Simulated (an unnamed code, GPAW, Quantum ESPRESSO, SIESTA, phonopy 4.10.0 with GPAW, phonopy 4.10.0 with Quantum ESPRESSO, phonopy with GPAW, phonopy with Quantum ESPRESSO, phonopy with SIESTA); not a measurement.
## KI (Fm-3m): frozen phonons in the unit cell

Is this structure of KI (Fm-3m) stable at the zone centre, and do the programs agree?

Method: DFT LDA, plane waves, GBRV ultrasoft pseudopotentials (first level), in Quantum ESPRESSO 7.5.

Report form: the programs' logs are mostly left out.

## Step 1: The starting structure

Symmetry: Fm-3m, No. 225, cubic system. The conventional cell has a = 7.066 Å, b = 7.066 Å, c = 7.066 Å, α = 90.00°, β = 90.00°, γ = 90.00°. Nearest to K lie 6 I at 3.53 Å. Nearest to I lie 6 K at 3.53 Å. Farther neighbours and most contacts between anions are not listed.

Structure file:

```cif
data_structure
_symmetry_space_group_name_H-M 'Fm-3m'
_symmetry_Int_Tables_number 225
_cell_length_a 7.0655
_cell_length_b 7.0655
_cell_length_c 7.0655
_cell_angle_alpha 90.000
_cell_angle_beta 90.000
_cell_angle_gamma 90.000
_cell_volume 352.73
loop_
_atom_site_label
_atom_site_type_symbol
_atom_site_symmetry_multiplicity
_atom_site_Wyckoff_symbol
_atom_site_fract_x
_atom_site_fract_y
_atom_site_fract_z
_atom_site_occupancy
K1 K 4 a 0.00000 0.00000 0.00000 1
I1 I 4 b 0.50000 0.00000 0.00000 1
```

## Step 2: A first look

A cheap run with smearing and empty bands tells whether the crystal has a gap, which sets the smearing width and the k meshes later on.

This step: DFT LDA, scalar-relativistic, plane waves, PAW; PAW set soft_1 (unnamed code).

input.yaml

```yaml
crystal:
  lattice:
    - [0.0, 3.532775, 3.532775]
    - [3.532775, 0.0, 3.532775]
    - [3.532775, 3.532775, 0.0]
  atoms:
    - { symbol: K, position: [0.0, 0.0, 0.0] }
    - { symbol: I, position: [0.5, 0.5, 0.5] }
kpoints:
  mp_grid: { grid: [4, 4, 4] }
hamiltonian:
  xc: lda
  pseudopotentials: { kind: paw, paw: { folder: soft_1 }, xc_functional: pbe }
scf:
  occupations: { method: gaussian, width: 0.1 }
output:
  forces: true
  stress: true
  eigenvalues: true
```

Launch:

```sh
$ dft run input.yaml --threads 4 --pin off --max-ram 9216MiB --backend cpu --events-out ev --progress --plain --runs-dir out
```

It took 0.35 s on 4 threads of Arm Neoverse V2, shared host; peak memory 0.3 GiB; 0.95 s of CPU time.

Worked out from the results:

* pressure: -1.304 GPa
* gap on the k-mesh: 3.605 eV
* volume per atom: 44.09 Å³

A gap of 3.6 eV opens on this mesh, so the crystal is taken as an insulator; the start stands at -1.3 GPa.

## Step 3: The level's own cell, Quantum ESPRESSO LDA

A level has its own equilibrium cell, which is sought here; levels that aren't relaxed below take the first one's cell. Plane waves with GBRV ultrasoft potentials: the basis doesn't move with the atoms and converges with the cutoff.

This step: DFT LDA, plane waves, GBRV ultrasoft pseudopotentials (Quantum ESPRESSO 7.5).

relax.py

```python
import os
import numpy as np
from ase.io import read, write
from ase.calculators.espresso import Espresso, EspressoProfile
from ase.constraints import FixSymmetry
from ase.optimize import BFGS
from ase.filters import FrechetCellFilter

def calculator(label):
    return Espresso(profile=EspressoProfile(command='mpirun -n 4 pw.x -nk 4', pseudo_dir=os.path.abspath('pseudo')), directory=label,
                    pseudopotentials={'K': 'K.upf', 'I': 'I.upf'}, kpts=(6, 6, 6),
                    input_data=dict(ecutwfc=54.0, ecutrho=324.0, occupations='smearing', smearing='gaussian', degauss=0.002, conv_thr=1e-10,
                                    mixing_beta=0.7, electron_maxstep=200, tprnfor=True, tstress=True))

atoms = read('POSCAR')
atoms.set_constraint(FixSymmetry(atoms, symprec=1e-3))
atoms.calc = calculator('relax')
opt = BFGS(FrechetCellFilter(atoms), trajectory='relax.traj')
if not opt.run(fmax=0.002, steps=80):
    raise RuntimeError('relaxation not converged')
print('cell', atoms.cell.cellpar().round(4), 'volume per atom', round(atoms.get_volume() / len(atoms), 4))
```

POSCAR

```
K  I 
 1.0000000000000000
     0.0000000000000000    3.5327750000000000    3.5327750000000000
     3.5327750000000000    0.0000000000000000    3.5327750000000000
     3.5327750000000000    3.5327750000000000    0.0000000000000000
 K   I  
   1   1
Direct
  0.0000000000000000  0.0000000000000000 -0.0000000000000000
  0.5000000000000000  0.5000000000000000  0.5000000000000000
```

Launch:

```sh
$ python relax.py
```

Step by step:

| step | energy less that of the first step (eV) | volume (Å³) |
| --- | --- | --- |
| 1 | 0.0000 | 88.18 |
| 2 | -0.0055 | 87.49 |
| 3 | -0.0394 | 77.48 |
| 4 | -0.0413 | 79.34 |
| 5 | -0.0413 | 79.09 |

| conventional cell, symmetrised | before | after | change |
| --- | --- | --- | --- |
| a (Å) | 7.066 | 6.814 | -3.6 % |
| b (Å) | 7.066 | 6.814 | -3.6 % |
| c (Å) | 7.066 | 6.814 | -3.6 % |
| volume (Å³/atom) | 44.09 | 39.55 | -10.3 % |

Final coordinates:

```
K I
1.0
     0.00000    3.40694    3.40694
     3.40694    0.00000    3.40694
     3.40694    3.40694    0.00000
K I
1 1
Direct
  0.00000 0.00000 0.00000
  0.50000 0.50000 0.50000
```

Numbers from this step:

* volume per atom: 39.55 Å³

The cutoff is raised for this step, since the stress converges more slowly than the forces and a low one would shrink the cell.

## Step 4: Forces on displaced atoms, Quantum ESPRESSO LDA (own cell)

At the zone centre all cells move alike, so single atoms of the unit cell are moved, by 0.02 Å along the few directions that symmetry leaves unlike.

forces.py

```python
import os
import numpy as np
from ase.io import read, write
from ase.calculators.espresso import Espresso, EspressoProfile
from glob import glob

def calculator(label):
    return Espresso(profile=EspressoProfile(command='mpirun -n 4 pw.x -nk 4', pseudo_dir=os.path.abspath('pseudo')), directory=label,
                    pseudopotentials={'K': 'K.upf', 'I': 'I.upf'}, kpts=(6, 6, 6),
                    input_data=dict(ecutwfc=40.0, ecutrho=240.0, occupations='smearing', smearing='gaussian', degauss=0.002, conv_thr=1e-10,
                                    mixing_beta=0.7, electron_maxstep=200, tprnfor=True, tstress=False))

forces = []
for name in sorted(glob('POSCAR-*')):
    atoms = read(name, format='vasp')
    atoms.calc = calculator(name.replace('POSCAR', 'disp'))
    forces.append(atoms.get_forces())
    print(name, 'energy', round(atoms.get_potential_energy(), 6), 'eV  largest force', round(float(abs(forces[-1]).max()), 5), 'eV/A', flush=True)
np.save('forces.npy', np.array(forces))
```

POSCAR

```
K  I 
 1.0000000000000000
     0.0000000000000000    3.4069367000000002    3.4069367000000002
     3.4069367000000002    0.0000000000000000    3.4069367000000002
     3.4069367000000002    3.4069367000000002    0.0000000000000000
 K   I  
   1   1
Direct
  0.0000000000000000  0.0000000000000000 -0.0000000000000000
  0.5000000000000000  0.5000000000000000  0.5000000000000000
```

displace.py

```python
import phonopy
from phonopy.interface.calculator import read_crystal_structure, write_supercells_with_displacements

cell, info = read_crystal_structure('POSCAR', interface_mode='vasp')
ph = phonopy.Phonopy(cell, supercell_matrix=[1, 1, 1], primitive_matrix='P')
ph.generate_displacements(distance=0.02)
write_supercells_with_displacements('vasp', ph.supercell, ph.supercells_with_displacements)
ph.save('phonopy_disp.yaml')
print(len(ph.supercells_with_displacements), 'displaced supercells of', len(ph.supercell), 'atoms')
```

Launch:

```sh
$ python displace.py
$ python forces.py
```

The largest force component is 0.021 eV/Å. The forces are taken at 40 Ry, well under the cutoff of the relaxation, so they carry a larger basis error.

## Step 5: Force constants by phonopy, Quantum ESPRESSO LDA (own cell)

Forces over shifts give the constants, symmetry fills in the rest, and the drift of the forces is removed so that the acoustic modes vanish at Γ.

phonons.py

```python
import numpy as np
import phonopy

ph = phonopy.load('phonopy_disp.yaml', produce_fc=False, is_nac=False)
f = np.load('forces.npy')
ph.forces = f - f.mean(axis=1, keepdims=True)
ph.produce_force_constants()
ph.symmetrize_force_constants()
ph.run_qpoints([[0, 0, 0]])
print('THz', np.round(ph.qpoints.frequencies[0], 3))
ph.set_irreps([0, 0, 0], degeneracy_tolerance=0.05)
ph.show_irreps()
```

Launch:

```sh
$ python phonons.py
```

Numbers from this step:

- highest optical zone-centre mode (no LO-TO term): 115.8 cm⁻¹
- lowest optical zone-centre mode: 115.8 cm⁻¹

No LO-TO term; unit eigenvectors of the mass-weighted matrix. Modes at Γ, with each element's share of the kinetic energy:

| mode | frequency (cm⁻¹) | symmetry | K % | I % |
| --- | --- | --- | --- | --- |
| 1 | 0.0 | T1u | 24 | 76 |
| 2 | 0.0 | T1u | 24 | 76 |
| 3 | 0.0 | T1u | 24 | 76 |
| 4 | 115.8 | T1u | 76 | 24 |
| 5 | 115.8 | T1u | 76 | 24 |
| 6 | 115.8 | T1u | 76 | 24 |

Displacements in mode 5 (115.8 cm⁻¹), the largest set to 1:
```
K1   0.00  0.00  1.00
I2   0.00  0.00 -0.31
```

The lowest optical mode at Γ lies at 116 cm⁻¹.

## Step 6: Relaxing the cell, GPAW LDA

A level has its own equilibrium cell, which is sought here; levels that aren't relaxed below take the first one's cell. Plane waves don't move with the atoms and converge with the cutoff; the PAW setups add fixed atomic parts.

This step: DFT LDA, scalar-relativistic, plane waves, GPAW PAW setups (GPAW 26.7.0).

relax.py

```python
import os
import numpy as np
from ase.io import read, write
from gpaw import GPAW, PW, FermiDirac
from ase.constraints import FixSymmetry
from ase.optimize import BFGS
from ase.filters import FrechetCellFilter

def calculator(label):
    return GPAW(mode=PW(650), xc='LDA', kpts={'size': (6, 6, 6), 'gamma': True}, occupations=FermiDirac(0.01),
                convergence={'forces': 1e-4, 'density': 1e-7}, maxiter=200, txt=label + '.txt')

atoms = read('POSCAR')
atoms.set_constraint(FixSymmetry(atoms, symprec=1e-3))
atoms.calc = calculator('relax')
opt = BFGS(FrechetCellFilter(atoms), trajectory='relax.traj')
if not opt.run(fmax=0.002, steps=80):
    raise RuntimeError('relaxation not converged')
print('cell', atoms.cell.cellpar().round(4), 'volume per atom', round(atoms.get_volume() / len(atoms), 4))
```

POSCAR is that of step 4.

Launch:

```sh
$ mpirun -n 4 gpaw python relax.py
```

Hardware: 4 MPI ranks.

Little changed from the start: no atom moved by 0.005 Å and no cell edge by 0.1 %.

Worked out from the results:

```
volume per atom : 39.60 Å³
```

Its volume is 0.1 % above that of the first level. The cutoff is raised for this step, since the stress converges more slowly than the forces and a low one would shrink the cell.

## Step 7: Forces on displaced atoms, GPAW LDA (own cell)

forces.py

```python
import os
import numpy as np
from ase.io import read, write
from gpaw import GPAW, PW, FermiDirac
from glob import glob
from ase.parallel import parprint, world

def calculator(label):
    return GPAW(mode=PW(600), xc='LDA', kpts={'size': (6, 6, 6), 'gamma': True}, occupations=FermiDirac(0.01),
                convergence={'forces': 1e-4, 'density': 1e-7}, maxiter=200, txt=label + '.txt')

forces = []
for name in sorted(glob('POSCAR-*')):
    atoms = read(name, format='vasp')
    atoms.calc = calculator(name.replace('POSCAR', 'disp'))
    forces.append(atoms.get_forces())
    parprint(name, 'energy', round(atoms.get_potential_energy(), 6), 'eV  largest force', round(float(abs(forces[-1]).max()), 5), 'eV/A', flush=True)
if world.rank == 0:
    np.save('forces.npy', np.array(forces))
```

POSCAR

```
K  I 
 1.0000000000000000
     0.0000000000000000    3.4084003000000012    3.4084003000000007
     3.4084003000000007    0.0000000000000000    3.4084003000000007
     3.4084003000000007    3.4084003000000012    0.0000000000000000
 K   I  
   1   1
Direct
  0.0000000000000000  0.0000000000000000 -0.0000000000000000
  0.4999999999999999  0.4999999999999998  0.5000000000000001
```

displace.py is that of step 4.

Launch:

```sh
$ python displace.py
$ mpirun -n 4 gpaw python forces.py
```

Worked out from the results:

```
net force left over, by displaced cell : 0, 0 eV/Å
```

The largest force component is 0.021 eV/Å.

## Step 8: From forces to phonons, GPAW LDA (own cell)

phonons.py is that of step 5.

Launch:

```sh
$ python phonons.py
```

Numbers from this step:

- highest optical zone-centre mode (no LO-TO term): 114.9 cm⁻¹
- lowest optical zone-centre mode: 114.9 cm⁻¹

No LO-TO term; unit eigenvectors of the mass-weighted matrix. Modes at Γ, with each element's share of the kinetic energy:

| mode | frequency (cm⁻¹) | symmetry | K % | I % |
| --- | --- | --- | --- | --- |
| 1 | 0.0 | T1u | 24 | 76 |
| 2 | 0.0 | T1u | 24 | 76 |
| 3 | 0.0 | T1u | 24 | 76 |
| 4 | 114.9 | T1u | 76 | 24 |
| 5 | 114.9 | T1u | 76 | 24 |
| 6 | 114.9 | T1u | 76 | 24 |

The highest optical mode goes from 115.8 cm⁻¹ in the first level to 114.9 cm⁻¹, in a cell 0.1 % larger.

## Step 9: The two compared: Quantum ESPRESSO LDA GBRV ultrasoft 40 (own cell) and GPAW LDA 600 (own cell)

Modes are matched by rank at each shared wavevector, so modes of unlike symmetry can be paired where their order differs.

Worked out from the results:

```yaml
root_mean_square_difference: 0.85 cm⁻¹
largest_difference: 0.85 cm⁻¹
```

Mode numbers are those of the first run; the acoustic modes at Γ are left out. Frequencies side by side, by row:

| q (reciprocal lattice) | mode | Quantum ESPRESSO LDA GBRV ultrasoft 40 (own cell) (cm⁻¹) | GPAW LDA 600 (own cell) (cm⁻¹) |
| --- | --- | --- | --- |
| 0 0 0 | 4 | 115.8 | 114.9 |
| 0 0 0 | 5 | 115.8 | 114.9 |
| 0 0 0 | 6 | 115.8 | 114.9 |

The largest difference on the solved modes is 0.85 cm⁻¹, 0.73 % of the first level's highest frequency.

## Step 10: The level's own cell, SIESTA LDA DZP

A level has its own equilibrium cell, which is sought here; levels that aren't relaxed below take the first one's cell. Strictly confined atomic orbitals (DZP) keep the basis small; forces then carry an error of the basis and a ripple from the real-space grid.

This step: DFT LDA, numerical atomic orbitals (DZP), PseudoDojo norm-conserving pseudopotentials converted to PSML (SIESTA 5.4.2).

relax.py

```python
import os
import numpy as np
from ase.io import read, write
from ase.units import Rydberg
from ase.calculators.siesta import Siesta
from ase.calculators.siesta.parameters import Species
from ase.constraints import FixSymmetry
from ase.optimize import BFGS
from ase.filters import FrechetCellFilter

def calculator(label):
    return Siesta(label='siesta', directory=label, command='mpirun -n 4 siesta < PREFIX.fdf > PREFIX.out', xc='PW92', basis_set='DZP',
                  energy_shift=0.005 * Rydberg, mesh_cutoff=800 * Rydberg, spin='non-polarized', pseudo_path=os.path.abspath('pseudo'), symlink_pseudos=True,
                  species=[Species(symbol=e, basis_set='DZP', pseudopotential=e + '.psml') for e in ['K', 'I']],
                  fdf_arguments={'kgrid.MonkhorstPack': ['6 0 0 0.0', '0 6 0 0.0', '0 0 6 0.0'], 'SCF.DM.Tolerance': 1e-6, 'MaxSCFIterations': 200, 'SCF.MustConverge': True,
                                 'ElectronicTemperature': '0.01 eV', 'SCF.Mixer.Weight': 0.2, 'SCF.Mixer.History': 8, 'Diag.ParallelOverK': True,
                                 'Grid.CellSampling': ['0.5 0.5 0.0', '0.5 0.0 0.5', '0.0 0.5 0.5']})

atoms = read('POSCAR')
atoms.set_constraint(FixSymmetry(atoms, symprec=1e-3))
atoms.calc = calculator('relax')
opt = BFGS(FrechetCellFilter(atoms), trajectory='relax.traj')
if not opt.run(fmax=0.002, steps=80):
    raise RuntimeError('relaxation not converged')
print('cell', atoms.cell.cellpar().round(4), 'volume per atom', round(atoms.get_volume() / len(atoms), 4))
```

POSCAR

```
K  I 
 1.0000000000000000
     0.0000000000000000    3.4069367000000002    3.4069367000000002
     3.4069367000000002    0.0000000000000000    3.4069367000000002
     3.4069367000000002    3.4069367000000002    0.0000000000000000
 K   I  
   1   1
Direct
  0.0000000000000000  0.0000000000000000 -0.0000000000000000
  0.5000000000000000  0.5000000000000000  0.5000000000000000
```

Launch:

```sh
$ python relax.py
```

Hardware: 4 MPI ranks.

Relaxation path:

| step | energy less that of the first step (eV) | volume (Å³) |
| --- | --- | --- |
| 1 | 0.0000 | 79.09 |
| 2 | -0.0018 | 79.45 |
| 3 | -0.0099 | 82.78 |
| 4 | -0.0099 | 82.99 |

| conventional cell, symmetrised | before | after | change |
| --- | --- | --- | --- |
| a (Å) | 6.814 | 6.924 | +1.6 % |
| b (Å) | 6.814 | 6.924 | +1.6 % |
| c (Å) | 6.814 | 6.924 | +1.6 % |
| volume (Å³/atom) | 39.55 | 41.49 | +4.9 % |

The relaxed structure:

```
CELL_PARAMETERS angstrom
0.00000 3.46199 3.46199
3.46199 0.00000 3.46199
3.46199 3.46199 0.00000
ATOMIC_POSITIONS crystal
K 0.00000 0.00000 0.00000
I 0.50000 0.50000 0.50000
```

Worked out from the results:

```
volume per atom : 41.49 Å³
```

Its volume is 4.9 % above that of the first level, more than one functional should allow: the basis or the potentials of one of the two are at fault.

(Part 1 of 2 ends here.)

[Host names and launcher messages were left out of these logs when they were recorded.]

[Logs are printed without paths, hosts, clocks, repeated set-up lines and the standing remarks that a program may print on its own settings, such as how far it seeks lower states.]

[Hosts, paths, dates, database ids (printed as entryN), source tags and the programs' standing remarks are cut or masked in the printed files.]
